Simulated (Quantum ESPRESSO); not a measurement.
# LaGaO3 (Pm-3m): the O K absorption edge, part 3 of 4

What does one-electron theory with a core hole give for the O K edge of LaGaO3 (Pm-3m)?

Quantum ESPRESSO 7.5; X-ray absorption near-edge structure, plane-wave PAW LDA, one-electron final states by a Lanczos continued fraction.

So far. Step 8 (Spectrum with FCH, O atom 3): Main maxima below 24 eV (height): 3.5 eV (2.50), 8.9 eV (2.19), 11.1 eV (1.46), 13.0 eV (1.07) and 19.2 eV (0.81).  Step 8 (Spectrum with FCH, O atom 3): The hole costs E(hole) − E(ground) = 520.53 eV, and the lowest empty level of the hole cell lies at 13.76 eV, which puts the zero at 534.28 eV. One term is added: -8.83 eV, since the hole is spin-paired here and a spin-polarised one costs that much less in the free atom (computed apart).

## (9) Another broadening

The final state's lifetime shortens with energy, so measured features broaden above the edge; the saved Lanczos coefficients are redrawn with a width that grows.

File xspectra_plot.in:

```
&input_xspectra
   calculation='xanes_dipole', edge='K'
   prefix='x', outdir='tmp', xiabs=3, xe0=12.4764
   xonly_plot=.true., x_save_file='xanes.sav'
   xniter=3000, xcheck_conv=20, xerror=0.005
   xcoordcrys=.false., xepsilon(1)=1, xepsilon(2)=0, xepsilon(3)=0
/
&plot
   xnepoint=413, xemin=-10, xemax=45, terminator=.true., cut_occ_states=.true.
   gamma_mode='variable', gamma_energy(1)=4, gamma_energy(2)=25, gamma_value(1)=0.3, gamma_value(2)=2.5
/
&pseudos
   filecore='../O.wfc'
/
&cut_occ
   cut_desmooth=0.1, cut_stepl=0.05, cut_stepu=0.05, cut_ierror=1e-5
/
6 6 6 0 0 0
```

Started as:

```sh
> OMP_NUM_THREADS=1 xspectra.x -in xspectra_plot.in > xspectra_plot.out
```

What it wrote:

```text
     [... banner and references ...]
Reading input_file
     -------------------------------------------------------------------------

     calculation: xanes_dipole

     xonly_plot: TRUE
        => only the spectrum plot

     main plot parameters:
        cut_occ_states: TRUE
        gamma_mode:  variable
        -> first, constant up to point ( 4.00, 0.30) [eV]
        -> then, linear up to point (25.00, 2.50) [eV]
        -> finally, constant up to xemax
        xemin [eV]: -10.00
        xemax [eV]:  45.00
        xnepoint:  413
[...]
xemin [eV]: -10.00
        xemax [eV]:  45.00
        xnepoint:  413
        energy-dependent broadening parameter:
         -> first, constant up to point ( 4.00, 0.30) [eV]
         -> then, linear up to point (25.00, 2.50) [eV]
         -> finally, constant up to xemax
        Core level energy [eV]:  -543.1
         (from electron binding energy of neutral atoms in X-ray data booklet)

     Cross-section successfully written in xanes.dat

     -------------------------------------------------------------------------
                                END JOB XSpectra
     -------------------------------------------------------------------------
[key lines of the parts left out:]
Fermi level [eV]:  11.1966
```

Elapsed: 5.7 s, on 1 MPI rank of Arm Neoverse V1, shared host; peak memory 0.05 GiB.

With a Lorentzian half width 0.3 eV up to 4 eV, rising linearly to 2.5 eV at 25 eV (counted from xe0, 1.3 eV below the zero used here), the maxima are 3.4 eV (2.60), 8.9 eV (1.60) and 18.9 eV (0.63).

## (10) Spectrum with FCH, other settings, O atom 3

A test of how far the spectrum depends on this setting.

Changed against the first core-hole run: reconstruction radius r_paw to 5 bohr.

File xspectra.in:

```
&input_xspectra
   calculation='xanes_dipole', edge='K'
   prefix='x', outdir='tmp', xiabs=3, xe0=12.4764
   xonly_plot=.false., x_save_file='xanes.sav'
   xniter=3000, xcheck_conv=20, xerror=0.005
   xcoordcrys=.false., xepsilon(1)=1, xepsilon(2)=0, xepsilon(3)=0
/
&plot
   xnepoint=413, xemin=-10, xemax=45, terminator=.true., cut_occ_states=.true.
   xgamma=0.4
/
&pseudos
   filecore='../O.wfc', r_paw(1)=5
/
&cut_occ
   cut_desmooth=0.1, cut_stepl=0.05, cut_stepu=0.05, cut_ierror=1e-5
/
4 4 4 0 0 0
```

Started as:

```sh
> OMP_NUM_THREADS=1 mpirun --oversubscribe --bind-to none -np 4 xspectra.x -nk 4 -in xspectra.in > xspectra.out
```

What it wrote:

```text
     [... banner and references ...]
Reading input_file

     calculation: xanes_dipole

     xepsilon  [cartesian coordinates]:   1.000000   0.000000   0.000000

     xonly_plot: FALSE
        => complete calculation: Lanczos + spectrum plot

     filecore (core-wavefunction file): ../O.wfc

     main plot parameters:
        cut_occ_states: TRUE
        gamma_mode:  constant
        -> using xgamma [eV]:  0.40
        xemin [eV]: -10.00
        xemax [eV]:  45.00
        xnepoint:  413
        xe0 [eV]:  12.476400 (energy zero read in input file)

[...]
Results of STEP 1 successfully written in x_save_file
     x_save_file name:
     ->  xanes.sav
     x_save_file version:  2

     ... End STEP 1 ...

     ... Begin STEP 2 ...

     The spectrum is calculated using the following parameters:
        xe0 [eV]:   12.4764
        the occupied states are elimintate from the spectrum
        xemin [eV]: -10.00
        xemax [eV]:  45.00
        xnepoint:  413
        constant broadening parameter [eV]:    0.400
        Core level energy [eV]:  -543.1
         (from electron binding energy of neutral atoms in X-ray data booklet)

     Cross-section successfully written in xanes.dat

     ... End STEP 2 ...

                                END JOB XSpectra
```

Run time: 88 s. Hardware: 4 MPI ranks; peak memory 0.52 GiB.

A radius that reaches the neighbours lies outside the range of the PAW reconstruction, so the change is an artefact.

This run also has another mesh (4×4×4 against 6×6×6), so part of the 68 % r.m.s. difference comes from the mesh. The highest intensity below 16 eV goes from 3.5 eV (2.50) to 3.4 eV (4.56).

| E (eV) | first run | this run |
| --- | --- | --- |
| -2.0 | 0.05 | 0.09 |
| -0.5 | 0.11 | 0.20 |
| 1.0 | 0.61 | 1.39 |
| 2.5 | 1.52 | 3.23 |
| 4.0 | 1.75 | 3.07 |
| 5.5 | 0.80 | 1.05 |
| 7.0 | 0.74 | 0.74 |
| 8.5 | 1.76 | 1.42 |
| 10.0 | 1.36 | 0.93 |
| 11.5 | 1.29 | 0.72 |
| 13.0 | 1.07 | 0.37 |
| 14.5 | 0.45 | 0.12 |
| 16.0 | 0.33 | 0.06 |
| 17.5 | 0.58 | 0.05 |
| 19.0 | 0.81 | 0.03 |
| 20.5 | 0.54 | 0.03 |
| 22.0 | 0.47 | 0.04 |
| 23.5 | 0.41 | 0.06 |
| 25.0 | 0.55 | 0.11 |
| 26.5 | 0.52 | 0.13 |
| 28.0 | 0.76 | 0.25 |
| 29.5 | 1.09 | 0.42 |
| 31.0 | 0.95 | 0.49 |

## (11) Supercell with XCH, O atom 3

The holes are 5.5 Å apart. The excited electron is kept in the cell, where it fills the lowest empty states and screens the hole.

Changed against the first core-hole run: core hole to XCH.

File scf.in:

```
&control
   calculation='scf', prefix='x', pseudo_dir='../pp', outdir='tmp', tprnfor=.true.
/
&system
   ibrav=0, nat=10, ntyp=4, nbnd=53
   ecutwfc=75, ecutrho=560
   occupations='smearing', smearing='gaussian', degauss=0.003
/
&electrons
   conv_thr=1.0e-07, electron_maxstep=120
   mixing_beta=0.5
/
ATOMIC_SPECIES
La 1.0 La.lda-spfn-kjpaw.UPF
Ga 1.0 Ga.lda-dnl-kjpaw.UPF
O0 1.0 O.lda-n-kjpaw-1sch.UPF
O 1.0 O.lda-n-kjpaw.UPF
CELL_PARAMETERS angstrom
  3.91345600 0.00000000 3.91345600
  0.00000000 3.91345600 3.91345600
  -3.91345600 0.00000000 3.91345600
ATOMIC_POSITIONS crystal
La   0.25000000 0.50000000 0.75000000
La   0.75000000 0.50000000 0.25000000
Ga   0.00000000 0.00000000 0.00000000
Ga   0.50000000 0.00000000 0.50000000
O0   0.25000000 0.00000000 0.75000000
O    0.75000000 0.00000000 0.25000000
O    0.25000000 0.00000000 0.25000000
O    0.75000000 0.00000000 0.75000000
O    0.75000000 0.50000000 0.75000000
O    0.25000000 0.50000000 0.25000000
K_POINTS automatic
5 5 5 0 0 0
```

Started as:

```sh
> OMP_NUM_THREADS=1 mpirun --oversubscribe --bind-to none -np 4 pw.x -nk 4 -in scf.in > scf.out
```

What it wrote:

```text
     [... banner and references ...]
[banner, memory and clock lines left out]
using ibrav=0 with symmetry is DISCOURAGED, use correct ibrav instead

     G-vector sticks info

     bravais-lattice index     =            0
     lattice parameter (alat)  =      10.4586  a.u.
     unit-cell volume          =     808.9245 (a.u.)^3
     number of atoms/cell      =           10
     number of atomic types    =            4
     number of electrons       =        85.00
     number of Kohn-Sham states=           53
     kinetic-energy cutoff     =      75.0000  Ry
     charge density cutoff     =     560.0000  Ry
     scf convergence threshold =      1.0E-07
     mixing beta               =       0.5000
     number of iterations used =            8  plain     mixing
     Exchange-correlation= SLA  PZ   NOGX NOGC
                           (   1   1   0   0   0   0   0)

     celldm(1)=  10.458618  celldm(2)=   0.000000  celldm(3)=   0.000000
     celldm(4)=   0.000000  celldm(5)=   0.000000  celldm(6)=   0.000000

     crystal axes: (cart. coord. in units of alat)
               a(1) = (   0.707107   0.000000   0.707107 )
               a(2) = (   0.000000   0.707107   0.707107 )
               a(3) = (  -0.707107   0.000000   0.707107 )

     reciprocal axes: (cart. coord. in units 2 pi/alat)
               b(1) = (  0.707107 -0.707107  0.707107 )
               b(2) = (  0.000000  1.414214 -0.000000 )
               b(3) = ( -0.707107 -0.707107  0.707107 )

     PseudoPot. #1 for La:     Pseudo is Projector augmented-wave + core cor, Zval = 11.0

     PseudoPot. #2 for Ga:     Pseudo is Projector augmented-wave + core cor, Zval = 13.0

[...]
ethr =  1.21E-10,  avg # of iterations =  3.7

     End of self-consistent calculation

          k = 0.0000 0.0000 0.0000 (  8801 PWs)   bands (ev):

   -19.2946 -19.1283 -10.1751  -6.3597  -5.3152  -5.2825  -5.2825  -5.0622
    -3.5157  -3.5157  -3.3323  -2.8856  -2.8856  -2.8006  -2.1358  -1.9360
    -1.6433  -1.6433  -1.6049  -1.6049  -1.5671  -1.5230  -0.7735  -0.5147
     1.7495   4.8804   4.9092   4.9092   6.9702   6.9702   9.0274   9.0566
     9.3889   9.3889   9.7054  10.2896  10.2896  10.8154  10.9209  11.0428
    11.0428  11.0504  13.6714  14.3330  14.4393  15.5914  15.5915  15.6398
    15.7166  15.7823  15.7824  15.8575  15.8583

     [... bands of 17 further k-points ...]

     the Fermi energy is    15.1855 ev

!    total energy              =   -1691.34488855 Ry
     total all-electron energy =    -42572.809506 Ry
     estimated scf accuracy    <       0.00000006 Ry
     smearing contrib. (-TS)   =      -0.00027857 Ry
     internal energy E=F+TS    =   -1691.34460997 Ry

     The total energy is F=E-TS. E is the sum of the following terms:
     one-electron contribution =    -233.53855423 Ry
     hartree contribution      =     195.99518165 Ry
     xc contribution           =    -276.43213256 Ry
     ewald contribution        =    -484.84798197 Ry
     one-center paw contrib.   =    -892.52112286 Ry

     convergence has been achieved in  17 iterations

     Forces acting on atoms (cartesian axes, Ry/au):

     atom    1 type  1   force =     0.00000000    0.00000000   -0.00000000
     atom    2 type  1   force =     0.00000000    0.00000000   -0.00000000
     atom    3 type  2   force =    -0.10264709   -0.00000000    0.00000000
[...]
atom    9 type  4   force =    -0.00000000    0.00000000   -0.00000000
     atom   10 type  4   force =     0.00000000    0.00000000   -0.00000000

     Total force =     0.145165     Total SCF correction =     0.000235

     XML data file, charge density, pseudopotentials, collected wavefunctions
```

Wall time 2.4 min (4 MPI ranks); peak memory 0.63 GiB; 9.6 min of CPU time.

Energy with the hole: -579232.581 eV, cores included.

## (12) Spectrum with XCH, O atom 3

Changed against the first core-hole run: core hole to XCH.

xspectra.in, as its differences from that of step 10:

```diff
@@ -2,3 +2,3 @@
    calculation='xanes_dipole', edge='K'
-   prefix='x', outdir='tmp', xiabs=3, xe0=12.4764
+   prefix='x', outdir='tmp', xiabs=3, xe0=14.0022
    xonly_plot=.false., x_save_file='xanes.sav'
@@ -12,3 +12,3 @@
 &pseudos
-   filecore='../O.wfc', r_paw(1)=5
+   filecore='../O.wfc'
 /
@@ -17,2 +17,2 @@
 /
-4 4 4 0 0 0
+6 6 6 0 0 0
```

Started as:

```sh
> OMP_NUM_THREADS=1 mpirun --oversubscribe --bind-to none -np 4 xspectra.x -nk 4 -in xspectra.in > xspectra.out
```

What it wrote:

```text
     [... banner and references ...]
Reading input_file

     calculation: xanes_dipole

     xepsilon  [cartesian coordinates]:   1.000000   0.000000   0.000000

     xonly_plot: FALSE
        => complete calculation: Lanczos + spectrum plot

     filecore (core-wavefunction file): ../O.wfc

     main plot parameters:
        cut_occ_states: TRUE
        gamma_mode:  constant
        -> using xgamma [eV]:  0.40
        xemin [eV]: -10.00
        xemax [eV]:  45.00
        xnepoint:  413
        xe0 [eV]:  14.002200 (energy zero read in input file)

[...]
Results of STEP 1 successfully written in x_save_file
     x_save_file name:
     ->  xanes.sav
     x_save_file version:  2

     ... End STEP 1 ...

     ... Begin STEP 2 ...

     The spectrum is calculated using the following parameters:
        xe0 [eV]:   14.0022
        the occupied states are elimintate from the spectrum
        xemin [eV]: -10.00
        xemax [eV]:  45.00
        xnepoint:  413
        constant broadening parameter [eV]:    0.400
        Core level energy [eV]:  -543.1
         (from electron binding energy of neutral atoms in X-ray data booklet)

     Cross-section successfully written in xanes.dat

     ... End STEP 2 ...

                                END JOB XSpectra
```

Wall time 7 min (4 MPI ranks); peak memory 0.52 GiB.

| E (eV) | first run | this run |
| --- | --- | --- |
| -2.0 | 0.05 | 0.06 |
| -1.0 | 0.08 | 0.11 |
| 0.0 | 0.16 | 0.27 |
| 1.0 | 0.61 | 0.93 |
| 2.0 | 1.03 | 1.59 |
| 3.0 | 2.08 | 2.44 |
| 4.0 | 1.75 | 1.32 |
| 5.0 | 1.05 | 0.76 |
| 6.0 | 0.71 | 0.60 |
| 7.0 | 0.74 | 1.05 |
| 8.0 | 1.29 | 1.94 |
| 9.0 | 2.16 | 1.52 |
| 10.0 | 1.36 | 1.31 |
| 11.0 | 1.45 | 1.19 |
| 12.0 | 1.08 | 1.03 |
| 13.0 | 1.07 | 0.81 |
| 14.0 | 0.59 | 0.43 |
| 15.0 | 0.40 | 0.35 |
| 16.0 | 0.33 | 0.33 |
| 17.0 | 0.42 | 0.61 |
| 18.0 | 0.67 | 0.76 |
| 19.0 | 0.81 | 0.72 |
| 20.0 | 0.63 | 0.53 |
| 21.0 | 0.51 | 0.51 |
| 22.0 | 0.47 | 0.35 |
| 23.0 | 0.37 | 0.42 |
| 24.0 | 0.47 | 0.52 |
| 25.0 | 0.55 | 0.60 |
| 26.0 | 0.55 | 0.51 |
| 27.0 | 0.55 | 0.65 |
| 28.0 | 0.76 | 1.02 |
| 29.0 | 1.18 | 1.02 |
| 30.0 | 0.92 | 0.92 |
| 31.0 | 0.95 | 1.15 |
| 32.0 | 1.11 | 0.95 |

The scaled spectrum changes by 27 % r.m.s. A shift of -0.6 eV leaves 5 %. The highest intensity below 16 eV goes from 3.5 eV (2.50) to 2.9 eV (2.45).

The photon energy of the zero moves by +1.03 eV.

## (13) Cell without a hole, the energy reference

The cell changes for the next run, so it gets a reference energy of its own.

File scf.in:

```
&control
   calculation='scf', prefix='x', pseudo_dir='../pp', outdir='tmp', tprnfor=.true.
/
&system
   ibrav=0, nat=5, ntyp=3, nbnd=25
   ecutwfc=75, ecutrho=560
   occupations='fixed'
/
&electrons
   conv_thr=5.0e-08, electron_maxstep=120
   mixing_beta=0.5
/
ATOMIC_SPECIES
La 1.0 La.lda-spfn-kjpaw.UPF
Ga 1.0 Ga.lda-dnl-kjpaw.UPF
O 1.0 O.lda-n-kjpaw.UPF
CELL_PARAMETERS angstrom
  3.91345600 0.00000000 0.00000000
  0.00000000 3.91345600 0.00000000
  0.00000000 0.00000000 3.91345600
ATOMIC_POSITIONS crystal
La   0.50000000 0.50000000 0.50000000
Ga   0.00000000 0.00000000 0.00000000
O    0.50000000 0.00000000 0.00000000
O    0.00000000 0.00000000 0.50000000
O    0.00000000 0.50000000 0.00000000
K_POINTS automatic
5 5 5 0 0 0
```

Started as:

```sh
> OMP_NUM_THREADS=1 mpirun --oversubscribe --bind-to none -np 4 pw.x -nk 4 -in scf.in > scf.out
```

What it wrote:

```text
     [... banner and references ...]
[banner, memory and clock lines left out]
using ibrav=0 with symmetry is DISCOURAGED, use correct ibrav instead

     G-vector sticks info

     bravais-lattice index     =            0
     lattice parameter (alat)  =       7.3954  a.u.
     unit-cell volume          =     404.4622 (a.u.)^3
     number of atoms/cell      =            5
     number of atomic types    =            3
     number of electrons       =        42.00
[...]
Forces acting on atoms (cartesian axes, Ry/au):

     atom    1 type  1   force =     0.00000000    0.00000000    0.00000000
     atom    2 type  2   force =     0.00000000    0.00000000    0.00000000
     atom    3 type  3   force =     0.00000000    0.00000000    0.00000000
     atom    4 type  3   force =     0.00000000    0.00000000    0.00000000
     atom    5 type  3   force =     0.00000000    0.00000000    0.00000000

     Total force =     0.000000     Total SCF correction =     0.000000

     XML data file, charge density, pseudopotentials, collected wavefunctions
[key lines of the parts left out:]
!    total energy              =    -840.47292712 Ry
convergence has been achieved in  26 iterations
```

Elapsed: 44 s, on 4 MPI ranks; peak memory 0.32 GiB; 2.9 min of CPU time.

(Continued in part 4 of 4.)

[Banner, clock and machine lines of the logs are left out without a mark of their own.]

[Logs are printed without paths, hosts, clocks, repeated set-up lines and the standing remarks that a program may print on its own settings, such as how far it seeks lower states.]

[Hosts, paths, dates, database ids (printed as entryN), source tags and the programs' standing remarks are cut or masked in the printed files.]

[Lists of maxima count a maximum above −3 eV only where it reaches 4 % of the highest in the window and stands out from its surroundings by 2 % of it (1.5 % where it reaches 55 %); shoulders and weaker maxima are passed over, and of the rest the first, up to two pre-edge ones and the few strongest are named.]
